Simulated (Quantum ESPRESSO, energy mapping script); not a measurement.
**CrBr2: exchange couplings from total energies (strain in the xy plane +1 %)**

Wanted: the magnetic order of CrBr2, its couplings and an estimate of its ordering temperature, by PBE+U (3.5 eV), QE, GBRV.

Main program and level: Quantum ESPRESSO 7.5; PBE with U = 3.5 eV on Cr d, ortho-atomic projectors; plane waves, U on orthogonalised atomic orbitals unless named otherwise, collinear spin, no spin–orbit coupling.

## (1) Starting point

The structure is monoclinic, space group C2/m (No. 12). Conventional cell: a = 7.564 Å, b = 3.699 Å, c = 6.507 Å, α = 90.00°, β = 96.48°, γ = 90.00°. Nearest to Cr lie 6 Br at 2.56 to 3.22 Å. Nearest to Br lie 3 Cr at 2.56 to 3.22 Å. Farther neighbours and most contacts between anions are not listed.

The cell comes from a database of computed structures, and need not be the one that the compound takes in experiment.

This cell differs from the given one by: strain in the xy plane +1 %. Atoms follow the cell and are not relaxed.

The U corrects the self-interaction that lets semilocal functionals spread d and f electrons too far. Its value here is typed, not computed. These runs use Quantum ESPRESSO.

## (2) Order 1: parallel, cell A of 6 atoms

The parallel order is the zero of energy for this cell and mesh.

The potential files are GBRV's for PBE; pw.x takes the functional from them.

The input, pw.in:

```
&control
  calculation = 'scf'
  prefix = 'pw'
  outdir = './tmp/'
  pseudo_dir = './pseudo/'
  verbosity = 'low'
/
&system
  ibrav = 0
  nat = 6
  ntyp = 2
  ecutwfc = 45
  ecutrho = 360
  nbnd = 44
  occupations = 'smearing'
  smearing = 'fd'
  degauss = 0.00367493
  nspin = 2
  starting_magnetization(1) = 0.2143
/
&electrons
  conv_thr = 1.5e-08
  electron_maxstep = 120
  mixing_beta = 0.3
  mixing_mode = 'plain'
/
ATOMIC_SPECIES
  Cr 51.9961 Cr.upf
  Br 79.9040 Br.upf
CELL_PARAMETERS angstrom
  3.78211569 -1.84936555 0.00000000
  0.73411547 0.00000000 -6.46594600
  3.78211569 5.54809665 0.00000000
ATOMIC_POSITIONS crystal
  Cr 0.00000000 0.00000000 0.00000000
  Cr 0.50000000 0.00000000 0.50000000
  Br 0.96866100 0.76677200 0.32288700
  Br 0.46866100 0.76677200 0.82288700
  Br 0.53133900 0.23322800 0.17711300
  Br 0.03133900 0.23322800 0.67711300
K_POINTS automatic
  5 4 3 0 0 0
HUBBARD {ortho-atomic}
U Cr-3d 3.5
```

Command:

```
OMP_NUM_THREADS=1 mpirun -n 4 pw.x -nk 4 -in pw.in > pw.out
```

The program printed:

```text
Program PWSCF v.7.5 starts
[...]
unit-cell volume          =    1220.8048 (a.u.)^3
     number of atoms/cell      =            6
[...]
number of electrons       =        56.00
     number of Kohn-Sham states=           44
     kinetic-energy cutoff     =      45.0000  Ry
     charge density cutoff     =     360.0000  Ry
     scf convergence threshold =      1.5E-08
[...]
Exchange-correlation=  SLA  PW   PBX  PBC
[...]
Hubbard projectors: ortho-atomic
     Hubbard parameters of DFT+U (Dudarev formulation) in eV:
[...]
atomic species   magnetization
[...]
2 Sym. Ops., with inversion, found
[...]
number of k points=    31  Fermi-Dirac smearing, width (Ry)=  0.0037
[...]
Number of occupied Hubbard levels =    6.8000
     Atomic wfc used for Hubbard projectors are orthogonalized
[...]
iteration #  1     ecut=    45.00 Ry     beta= 0.30
[...]
Number of occupied Hubbard levels =    8.8630
[...]
total energy              =    -538.44418198 Ry
     estimated scf accuracy    <       0.32637590 Ry
     total magnetization       =     8.00 Bohr mag/cell
     absolute magnetization    =     8.54 Bohr mag/cell
     iteration #  2     ecut=    45.00 Ry     beta= 0.30
[...]
total energy              =    -538.50323834 Ry
     estimated scf accuracy    <       0.07591840 Ry
     total magnetization       =     8.00 Bohr mag/cell
     absolute magnetization    =     8.41 Bohr mag/cell
     iteration #  3     ecut=    45.00 Ry     beta= 0.30
[...]
total energy              =    -538.52390604 Ry
     estimated scf accuracy    <       0.02166247 Ry
     total magnetization       =     8.00 Bohr mag/cell
     absolute magnetization    =     8.51 Bohr mag/cell
     iteration #  4     ecut=    45.00 Ry     beta= 0.30
[...]
total energy              =    -538.53079487 Ry
     estimated scf accuracy    <       0.00649090 Ry
     total magnetization       =     8.00 Bohr mag/cell
     absolute magnetization    =     8.50 Bohr mag/cell
     iteration #  5     ecut=    45.00 Ry     beta= 0.30
[...]
total energy              =    -538.53132617 Ry
     estimated scf accuracy    <       0.00080742 Ry
     total magnetization       =     8.00 Bohr mag/cell
     absolute magnetization    =     8.54 Bohr mag/cell
     iteration #  6     ecut=    45.00 Ry     beta= 0.30
[...]
total energy              =    -538.53149296 Ry
     estimated scf accuracy    <       0.00007100 Ry
     total magnetization       =     8.00 Bohr mag/cell
     absolute magnetization    =     8.55 Bohr mag/cell
     iteration #  7     ecut=    45.00 Ry     beta= 0.30
[...]
total energy              =    -538.53151488 Ry
     estimated scf accuracy    <       0.00001365 Ry
     total magnetization       =     8.00 Bohr mag/cell
     absolute magnetization    =     8.55 Bohr mag/cell
     iteration #  8     ecut=    45.00 Ry     beta= 0.30
[...]
total energy              =    -538.53152115 Ry
     estimated scf accuracy    <       0.00000210 Ry
     total magnetization       =     8.00 Bohr mag/cell
     absolute magnetization    =     8.55 Bohr mag/cell
     iteration #  9     ecut=    45.00 Ry     beta= 0.30
[...]
total energy              =    -538.53152287 Ry
     estimated scf accuracy    <       0.00000113 Ry
     total magnetization       =     8.00 Bohr mag/cell
     absolute magnetization    =     8.55 Bohr mag/cell
     iteration # 10     ecut=    45.00 Ry     beta= 0.30
[...]
total energy              =    -538.53152360 Ry
     estimated scf accuracy    <       0.00000019 Ry
     total magnetization       =     8.00 Bohr mag/cell
     absolute magnetization    =     8.55 Bohr mag/cell
     iteration # 11     ecut=    45.00 Ry     beta= 0.30
[...]
total energy              =    -538.53152393 Ry
     estimated scf accuracy    <       0.00000006 Ry
     total magnetization       =     8.00 Bohr mag/cell
     absolute magnetization    =     8.55 Bohr mag/cell
     iteration # 12     ecut=    45.00 Ry     beta= 0.30
[...]
total energy              =    -538.53152407 Ry
     estimated scf accuracy    <       0.00000005 Ry
     total magnetization       =     8.00 Bohr mag/cell
     absolute magnetization    =     8.55 Bohr mag/cell
     iteration # 13     ecut=    45.00 Ry     beta= 0.30
[...]
Magnetic moment per site  (integrated on atomic sphere of radius R)
     atom   1 (R=0.251)  charge= 12.0898  magn=  3.6185
     atom   2 (R=0.251)  charge= 12.0898  magn=  3.6185
     atom   3 (R=0.251)  charge=  4.9043  magn= -0.0413
     atom   4 (R=0.251)  charge=  4.9043  magn= -0.0413
     atom   5 (R=0.251)  charge=  4.9043  magn= -0.0413
     atom   6 (R=0.251)  charge=  4.9043  magn= -0.0413
[...]
-0.003  0.025 -0.000  0.008  0.000
       0.000 -0.000  0.096 -0.000 -0.050
       0.002  0.008 -0.000  0.027  0.000
      -0.000  0.000 -0.050  0.000  0.047
     Number of occupied Hubbard levels =    8.8559
 ------ SPIN UP ------------
          k = 0.0000 0.0000 0.0000 (  6237 PWs)   bands (ev):
   -68.5138 -68.5134 -40.0076 -40.0010 -39.9997 -39.9979 -39.6471 -39.6471
   -11.2367 -10.6807 -10.6520 -10.5194  -1.2602  -1.1763   0.0184   0.1135
     0.2240   0.4896   0.8556   0.9795   1.1576   1.4235   1.5103   1.5229
     1.5327   1.8546   1.9291   2.1196   2.1670   2.2822   3.2558   3.2883
     5.7551   5.7640   6.9028   8.2363   8.4408   8.6837  10.6323  10.8452
    11.4117  12.8067  13.0940  13.1538
          k = 0.0928 0.1897 0.0105 (  6239 PWs)   bands (ev):
   -68.5137 -68.5135 -40.0052 -40.0006 -40.0003 -40.0000 -39.6471 -39.6471
   -11.1128 -10.8400 -10.6146 -10.5440  -0.9071  -0.7331  -0.1911   0.1625
     0.2023   0.4038   0.5207   0.6236   0.9140   1.1113   1.4360   1.6852
     1.6985   1.8738   1.9349   2.1476   2.2537   2.5272   3.0714   3.1750
     5.5415   5.6326   7.9118   8.8486   8.8740   8.9082  10.7226  11.1277
    11.4429  11.7924  12.5705  12.7460
          k = 0.0000 0.0000-0.1628 (  6241 PWs)   bands (ev):
[...]
11.8756  12.0306  12.3931  12.9852
          k = 0.0928 0.1897-0.1522 (  6230 PWs)   bands (ev):
[...]
11.5895  11.7192  12.3786  12.4108
          k =-0.0928-0.1897-0.1733 (  6239 PWs)   bands (ev):
[...]
11.5022  11.9734  12.4775  12.5586
          k = 0.0000 0.0000 0.3256 (  6210 PWs)   bands (ev):
[...]
11.5612  12.0052  12.7523  12.8310
          k = 0.0928 0.1897 0.3361 (  6237 PWs)   bands (ev):
[...]
11.5717  11.9358  12.2042  12.4938
          k = 0.1670-0.1138 0.0190 (  6232 PWs)   bands (ev):
[...]
11.5919  12.0859  12.7104  12.7290
          k = 0.2597 0.0759 0.0295 (  6217 PWs)   bands (ev):
[...]
11.1895  11.6002  11.8968  12.3718
          k = 0.0742-0.3035 0.0084 (  6231 PWs)   bands (ev):
[...]
11.6359  11.9817  12.2071  12.4691
          k = 0.1670-0.1138-0.1438 (  6223 PWs)   bands (ev):
[...]
k = 0.2597 0.0759-0.1333 (  6222 PWs)   bands (ev):
[...]
k = 0.0742-0.3035-0.1544 (  6228 PWs)   bands (ev):
[...]
k = 0.1670-0.1138 0.3445 (  6242 PWs)   bands (ev):
[...]
[... cut ...]
[...]
k = 0.0928 0.1897-0.1522 (  6230 PWs)   bands (ev):
[...]
k =-0.0928-0.1897-0.1733 (  6239 PWs)   bands (ev):
[...]
k = 0.0000 0.0000 0.3256 (  6210 PWs)   bands (ev):
[...]
k = 0.0928 0.1897 0.3361 (  6237 PWs)   bands (ev):
[...]
k = 0.1670-0.1138 0.0190 (  6232 PWs)   bands (ev):
[...]
k = 0.2597 0.0759 0.0295 (  6217 PWs)   bands (ev):
[...]
k = 0.0742-0.3035 0.0084 (  6231 PWs)   bands (ev):
[...]
k = 0.1670-0.1138-0.1438 (  6223 PWs)   bands (ev):
[...]
k = 0.2597 0.0759-0.1333 (  6222 PWs)   bands (ev):
[...]
k = 0.0742-0.3035-0.1544 (  6228 PWs)   bands (ev):
[...]
k = 0.1670-0.1138 0.3445 (  6242 PWs)   bands (ev):
[...]
k = 0.2597 0.0759 0.3550 (  6244 PWs)   bands (ev):
[...]
k = 0.0742-0.3035 0.3340 (  6225 PWs)   bands (ev):
[...]
k = 0.1670-0.1138 0.1817 (  6246 PWs)   bands (ev):
[...]
k = 0.2597 0.0759 0.1923 (  6241 PWs)   bands (ev):
[...]
k = 0.0742-0.3035 0.1712 (  6226 PWs)   bands (ev):
[...]
k = 0.3339-0.2276 0.0379 (  6224 PWs)   bands (ev):
[...]
k = 0.3339-0.2276-0.1249 (  6221 PWs)   bands (ev):
[...]
k = 0.4267-0.0379-0.1143 (  6202 PWs)   bands (ev):
[...]
k = 0.2412-0.4174-0.1354 (  6211 PWs)   bands (ev):
[...]
k = 0.4267-0.0379 0.3740 (  6225 PWs)   bands (ev):
[...]
12.4106  12.4964  12.8124  13.2108
          k = 0.2412-0.4174 0.3529 (  6208 PWs)   bands (ev):
[...]
12.5144  12.7113  12.7292  13.1773
          k = 0.3339-0.2276 0.2007 (  6218 PWs)   bands (ev):
[...]
11.8024  12.8017  13.0194  13.0516
          k = 0.4267-0.0379 0.2112 (  6212 PWs)   bands (ev):
[...]
12.1131  12.3305  12.7935  13.0746
          k = 0.2412-0.4174 0.1902 (  6201 PWs)   bands (ev):
   -64.5323 -64.5321 -36.3438 -36.3355 -36.3323 -36.3304 -35.1902 -35.1887
   -10.8486 -10.7767 -10.7076 -10.5934  -0.4450  -0.3345   0.1373   0.1907
     0.6772   1.1343   1.1897   1.2527   1.5260   1.5431   1.5586   1.9249
     7.5508   7.7604   7.8652   7.9627   8.3391   8.4567   8.7045   8.7635
     8.7775   9.0674   9.5896   9.8210   9.8334  10.5036  11.8212  12.0676
    12.1305  12.6532  12.8068  12.9982
     the Fermi energy is     4.2960 ev
!    total energy              =    -538.53152420 Ry
     estimated scf accuracy    <          7.0E-09 Ry
     smearing contrib. (-TS)   =      -0.00000000 Ry
     internal energy E=F+TS    =    -538.53152420 Ry
     The total energy is F=E-TS. E is the sum of the following terms:
     one-electron contribution =    -348.46061620 Ry
     hartree contribution      =     188.72814673 Ry
     xc contribution           =    -149.87005786 Ry
     ewald contribution        =    -229.04568349 Ry
     Hubbard energy            =       0.11668663 Ry
     total magnetization       =     8.00 Bohr mag/cell
     absolute magnetization    =     8.55 Bohr mag/cell
     convergence has been achieved in  13 iterations
=------------------------------------------------------------------------------=
   JOB DONE.
=------------------------------------------------------------------------------=
```

It took 2.4 min on 4 MPI ranks of Arm Neoverse V1, shared host; peak memory 1.3 GiB; 9.4 min of CPU time.

Spin moment in the sphere by atom:

| atom | spin moment in the sphere (μB) |
| --- | --- |
| Cr1 | 3.62 |
| Cr2 | 3.62 |
| Br3 | -0.04 |
| Br4 | -0.04 |
| Br5 | -0.04 |
| Br6 | -0.04 |

The run ends ferromagnetic.

## (3) Order 2: compensated +−, cell A of 6 atoms

This order reverses 2 of the 2 neighbours at 3.70 Å, 2 of the 4 neighbours at 4.21 Å and 0 of the 2 neighbours at 6.51 Å, counted for an average magnetic atom.

Edit pw.in of step 2 so:

```diff
@@ -10,6 +10,6 @@
   nat = 6
-  ntyp = 2
+  ntyp = 3
   ecutwfc = 45
   ecutrho = 360
-  nbnd = 44
+  nbnd = 40
   occupations = 'smearing'
@@ -19,2 +19,3 @@
   starting_magnetization(1) = 0.2143
+  starting_magnetization(2) = -0.2143
 /
@@ -27,3 +28,4 @@
 ATOMIC_SPECIES
-  Cr 51.9961 Cr.upf
+  Cr1 51.9961 Cr.upf
+  Cr2 51.9961 Cr.upf
   Br 79.9040 Br.upf
@@ -34,4 +36,4 @@
 ATOMIC_POSITIONS crystal
-  Cr 0.00000000 0.00000000 0.00000000
-  Cr 0.50000000 0.00000000 0.50000000
+  Cr1 0.00000000 0.00000000 0.00000000
+  Cr2 0.50000000 0.00000000 0.50000000
   Br 0.96866100 0.76677200 0.32288700
@@ -43,2 +45,3 @@
 HUBBARD {ortho-atomic}
-U Cr-3d 3.5
+U Cr1-3d 3.5
+U Cr2-3d 3.5
```

The program printed:

```text
[banner, memory and clock lines left out]
Program PWSCF v.7.5 starts
[...]
unit-cell volume          =    1220.8048 (a.u.)^3
     number of atoms/cell      =            6
[...]
number of electrons       =        56.00
     number of Kohn-Sham states=           40
     kinetic-energy cutoff     =      45.0000  Ry
     charge density cutoff     =     360.0000  Ry
     scf convergence threshold =      1.5E-08
[...]
Exchange-correlation=  SLA  PW   PBX  PBC
[...]
Hubbard projectors: ortho-atomic
     Hubbard parameters of DFT+U (Dudarev formulation) in eV:
[...]
atomic species   magnetization
[...]
2 Sym. Ops., with inversion, found
[...]
number of k points=    31  Fermi-Dirac smearing, width (Ry)=  0.0037
[...]
Number of occupied Hubbard levels =    6.8000
     Atomic wfc used for Hubbard projectors are orthogonalized
[...]
iteration #  1     ecut=    45.00 Ry     beta= 0.30
[...]
Number of occupied Hubbard levels =    8.8796
[...]
total energy              =    -538.44731575 Ry
     estimated scf accuracy    <       0.32128266 Ry
     total magnetization       =    -0.00 Bohr mag/cell
     absolute magnetization    =     8.42 Bohr mag/cell
     iteration #  2     ecut=    45.00 Ry     beta= 0.30
[...]
total energy              =    -538.50233241 Ry
     estimated scf accuracy    <       0.07761003 Ry
     total magnetization       =    -0.00 Bohr mag/cell
     absolute magnetization    =     8.32 Bohr mag/cell
     iteration #  3     ecut=    45.00 Ry     beta= 0.30
[...]
total energy              =    -538.52244911 Ry
     estimated scf accuracy    <       0.02170692 Ry
     total magnetization       =     0.00 Bohr mag/cell
     absolute magnetization    =     8.44 Bohr mag/cell
[...]
total energy              =    -538.53164260 Ry
[...]
iteration # 13     ecut=    45.00 Ry     beta= 0.30
[...]
total energy              =    -538.53164269 Ry
     estimated scf accuracy    <       0.00000003 Ry
     total magnetization       =     0.00 Bohr mag/cell
     absolute magnetization    =     8.48 Bohr mag/cell
     iteration # 14     ecut=    45.00 Ry     beta= 0.30
[...]
Magnetic moment per site  (integrated on atomic sphere of radius R)
     atom   1 (R=0.251)  charge= 12.0889  magn=  3.6060
     atom   2 (R=0.251)  charge= 12.0889  magn= -3.6060
[...]
-11.2316 -10.6999 -10.6707 -10.5336  -1.0090  -0.8839   0.0593   0.3547
     0.5199   0.7324   0.9608   1.3938   1.5583   1.5636   1.7383   2.1134
[...]
k = 0.0928 0.1897 0.0105 (  6239 PWs)   bands (ev):
[...]
k = 0.0000 0.0000-0.1628 (  6241 PWs)   bands (ev):
[...]
k = 0.0928 0.1897-0.1522 (  6230 PWs)   bands (ev):
[...]
k =-0.0928-0.1897-0.1733 (  6239 PWs)   bands (ev):
[...]
k = 0.0000 0.0000 0.3256 (  6210 PWs)   bands (ev):
[...]
k = 0.1670-0.1138 0.0190 (  6232 PWs)   bands (ev):
[...]
k = 0.0742-0.3035 0.0084 (  6231 PWs)   bands (ev):
[...]
k = 0.1670-0.1138-0.1438 (  6223 PWs)   bands (ev):
[...]
k = 0.2597 0.0759-0.1333 (  6222 PWs)   bands (ev):
[...]
k = 0.0742-0.3035-0.1544 (  6228 PWs)   bands (ev):
[...]
[... cut ...]
[...]
------ SPIN DOWN ----------
[...]
k = 0.0000 0.0000-0.1628 (  6241 PWs)   bands (ev):
[...]
k = 0.0928 0.1897-0.1522 (  6230 PWs)   bands (ev):
[...]
k =-0.0928-0.1897-0.1733 (  6239 PWs)   bands (ev):
[...]
k = 0.1670-0.1138 0.0190 (  6232 PWs)   bands (ev):
[...]
k = 0.1670-0.1138-0.1438 (  6223 PWs)   bands (ev):
[...]
k = 0.2597 0.0759-0.1333 (  6222 PWs)   bands (ev):
[...]
k = 0.0742-0.3035-0.1544 (  6228 PWs)   bands (ev):
[...]
k = 0.2597 0.0759 0.3550 (  6244 PWs)   bands (ev):
[...]
k = 0.2597 0.0759 0.1923 (  6241 PWs)   bands (ev):
[...]
k = 0.3339-0.2276-0.1249 (  6221 PWs)   bands (ev):
[...]
k = 0.4267-0.0379-0.1143 (  6202 PWs)   bands (ev):
[...]
k = 0.2412-0.4174-0.1354 (  6211 PWs)   bands (ev):
[...]
k = 0.4267-0.0379 0.2112 (  6212 PWs)   bands (ev):
[...]
k = 0.2412-0.4174 0.1902 (  6201 PWs)   bands (ev):
[...]
1.9460   2.0506   2.2698   2.9661   5.5072   7.8147   7.8731   8.2188
     8.5167   8.7771   9.0377   9.1832   9.6921  10.1603  11.6400  11.7428
     the Fermi energy is     4.1492 ev
!    total energy              =    -538.53164277 Ry
     estimated scf accuracy    <          3.0E-09 Ry
     smearing contrib. (-TS)   =      -0.00000000 Ry
     internal energy E=F+TS    =    -538.53164277 Ry
     The total energy is F=E-TS. E is the sum of the following terms:
     one-electron contribution =    -348.44915081 Ry
     hartree contribution      =     188.71098957 Ry
     xc contribution           =    -149.86566021 Ry
     ewald contribution        =    -229.04568349 Ry
     Hubbard energy            =       0.11786217 Ry
     total magnetization       =     0.00 Bohr mag/cell
     absolute magnetization    =     8.48 Bohr mag/cell
     convergence has been achieved in  14 iterations
```

Run time: 2.3 min. Hardware: 4 MPI ranks; peak memory 1.3 GiB.

Spin moment in the sphere by atom:

| atom | spin moment in the sphere (μB) |
| --- | --- |
| Cr1 | 3.61 |
| Cr2 | -3.61 |
| Br3 | -0.01 |
| Br4 | 0.01 |
| Br5 | 0.01 |
| Br6 | -0.01 |

The run ends antiferromagnetic, 0.81 meV a magnetic atom below the parallel order of its cell, a difference that unlike orbital or electronic states can set, not exchange alone.

## (4) Order 3: parallel, cell B of 6 atoms

A new cell needs its own zero of energy.

This run holds the same structure in another cell (a 4.210 → 3.699 Å, b 6.507 → 7.384 Å, c 6.715 → 7.564 Å, α 86.4 → 114.4°, β 81.8 → 90.0°, γ 84.2 → 104.5°).

The input, pw.in:

```
&control
  calculation = 'scf'
  prefix = 'pw'
  outdir = './tmp/'
  pseudo_dir = './pseudo/'
  verbosity = 'low'
/
&system
  ibrav = 0
  nat = 6
  ntyp = 2
  ecutwfc = 45
  ecutrho = 360
  nbnd = 44
  occupations = 'smearing'
  smearing = 'fd'
  degauss = 0.00367493
  nspin = 2
  starting_magnetization(1) = 0.2143
/
&electrons
  conv_thr = 1.5e-08
  electron_maxstep = 120
  mixing_beta = 0.3
  mixing_mode = 'plain'
/
ATOMIC_SPECIES
  Cr 51.9961 Cr.upf
  Br 79.9040 Br.upf
CELL_PARAMETERS angstrom
  0.00000000 -3.69873110 0.00000000
  -3.04800022 1.84936555 -6.46594600
  7.56423138 0.00000000 0.00000000
ATOMIC_POSITIONS crystal
  Cr 0.00000000 0.00000000 0.00000000
  Cr 0.50000000 0.00000000 0.50000000
  Br 0.88338600 0.76677200 0.52916000
  Br 0.38338600 0.76677200 0.02916000
  Br 0.61661400 0.23322800 0.97084000
  Br 0.11661400 0.23322800 0.47084000
K_POINTS automatic
  6 6 3 0 0 0
HUBBARD {ortho-atomic}
U Cr-3d 3.5
```

The program printed:

```text
[banner, memory and clock lines left out]
Program PWSCF v.7.5 starts
[...]
unit-cell volume          =    1220.8048 (a.u.)^3
     number of atoms/cell      =            6
[...]
number of electrons       =        56.00
     number of Kohn-Sham states=           44
     kinetic-energy cutoff     =      45.0000  Ry
     charge density cutoff     =     360.0000  Ry
[...]
The total energy is F=E-TS. E is the sum of the following terms:
     one-electron contribution =    -348.46056359 Ry
     hartree contribution      =     188.72819210 Ry
     xc contribution           =    -149.87012511 Ry
     ewald contribution        =    -229.04568349 Ry
     Hubbard energy            =       0.11667685 Ry
     total magnetization       =     8.00 Bohr mag/cell
     absolute magnetization    =     8.55 Bohr mag/cell
     convergence has been achieved in  13 iterations
[key lines of the parts left out:]
!    total energy              =    -538.53150325 Ry
the Fermi energy is     4.3180 ev
```

It took 2.3 min on 4 MPI ranks; peak memory 1.3 GiB; 9.1 min of CPU time.

The run ends ferromagnetic. For each magnetic atom its energy differs from the parallel run of the first cell by 0.14 meV, an error that one common reference would have brought in.

(Part 1 of 2 ends here.)

[Logs and program files are shortened in this print: banners, set-up blocks, solver, clock and traceback lines can be left out without a mark of their own.]

[Logs are printed without paths, hosts, clocks, repeated set-up lines and the standing remarks that a program may print on its own settings, such as how far it seeks lower states.]

[Hosts, paths, dates, database ids (printed as entryN), source tags and the programs' standing remarks are cut or masked in the printed files.]

[Where a cell is said to come from a database of computed structures, the database is the Materials Project.]
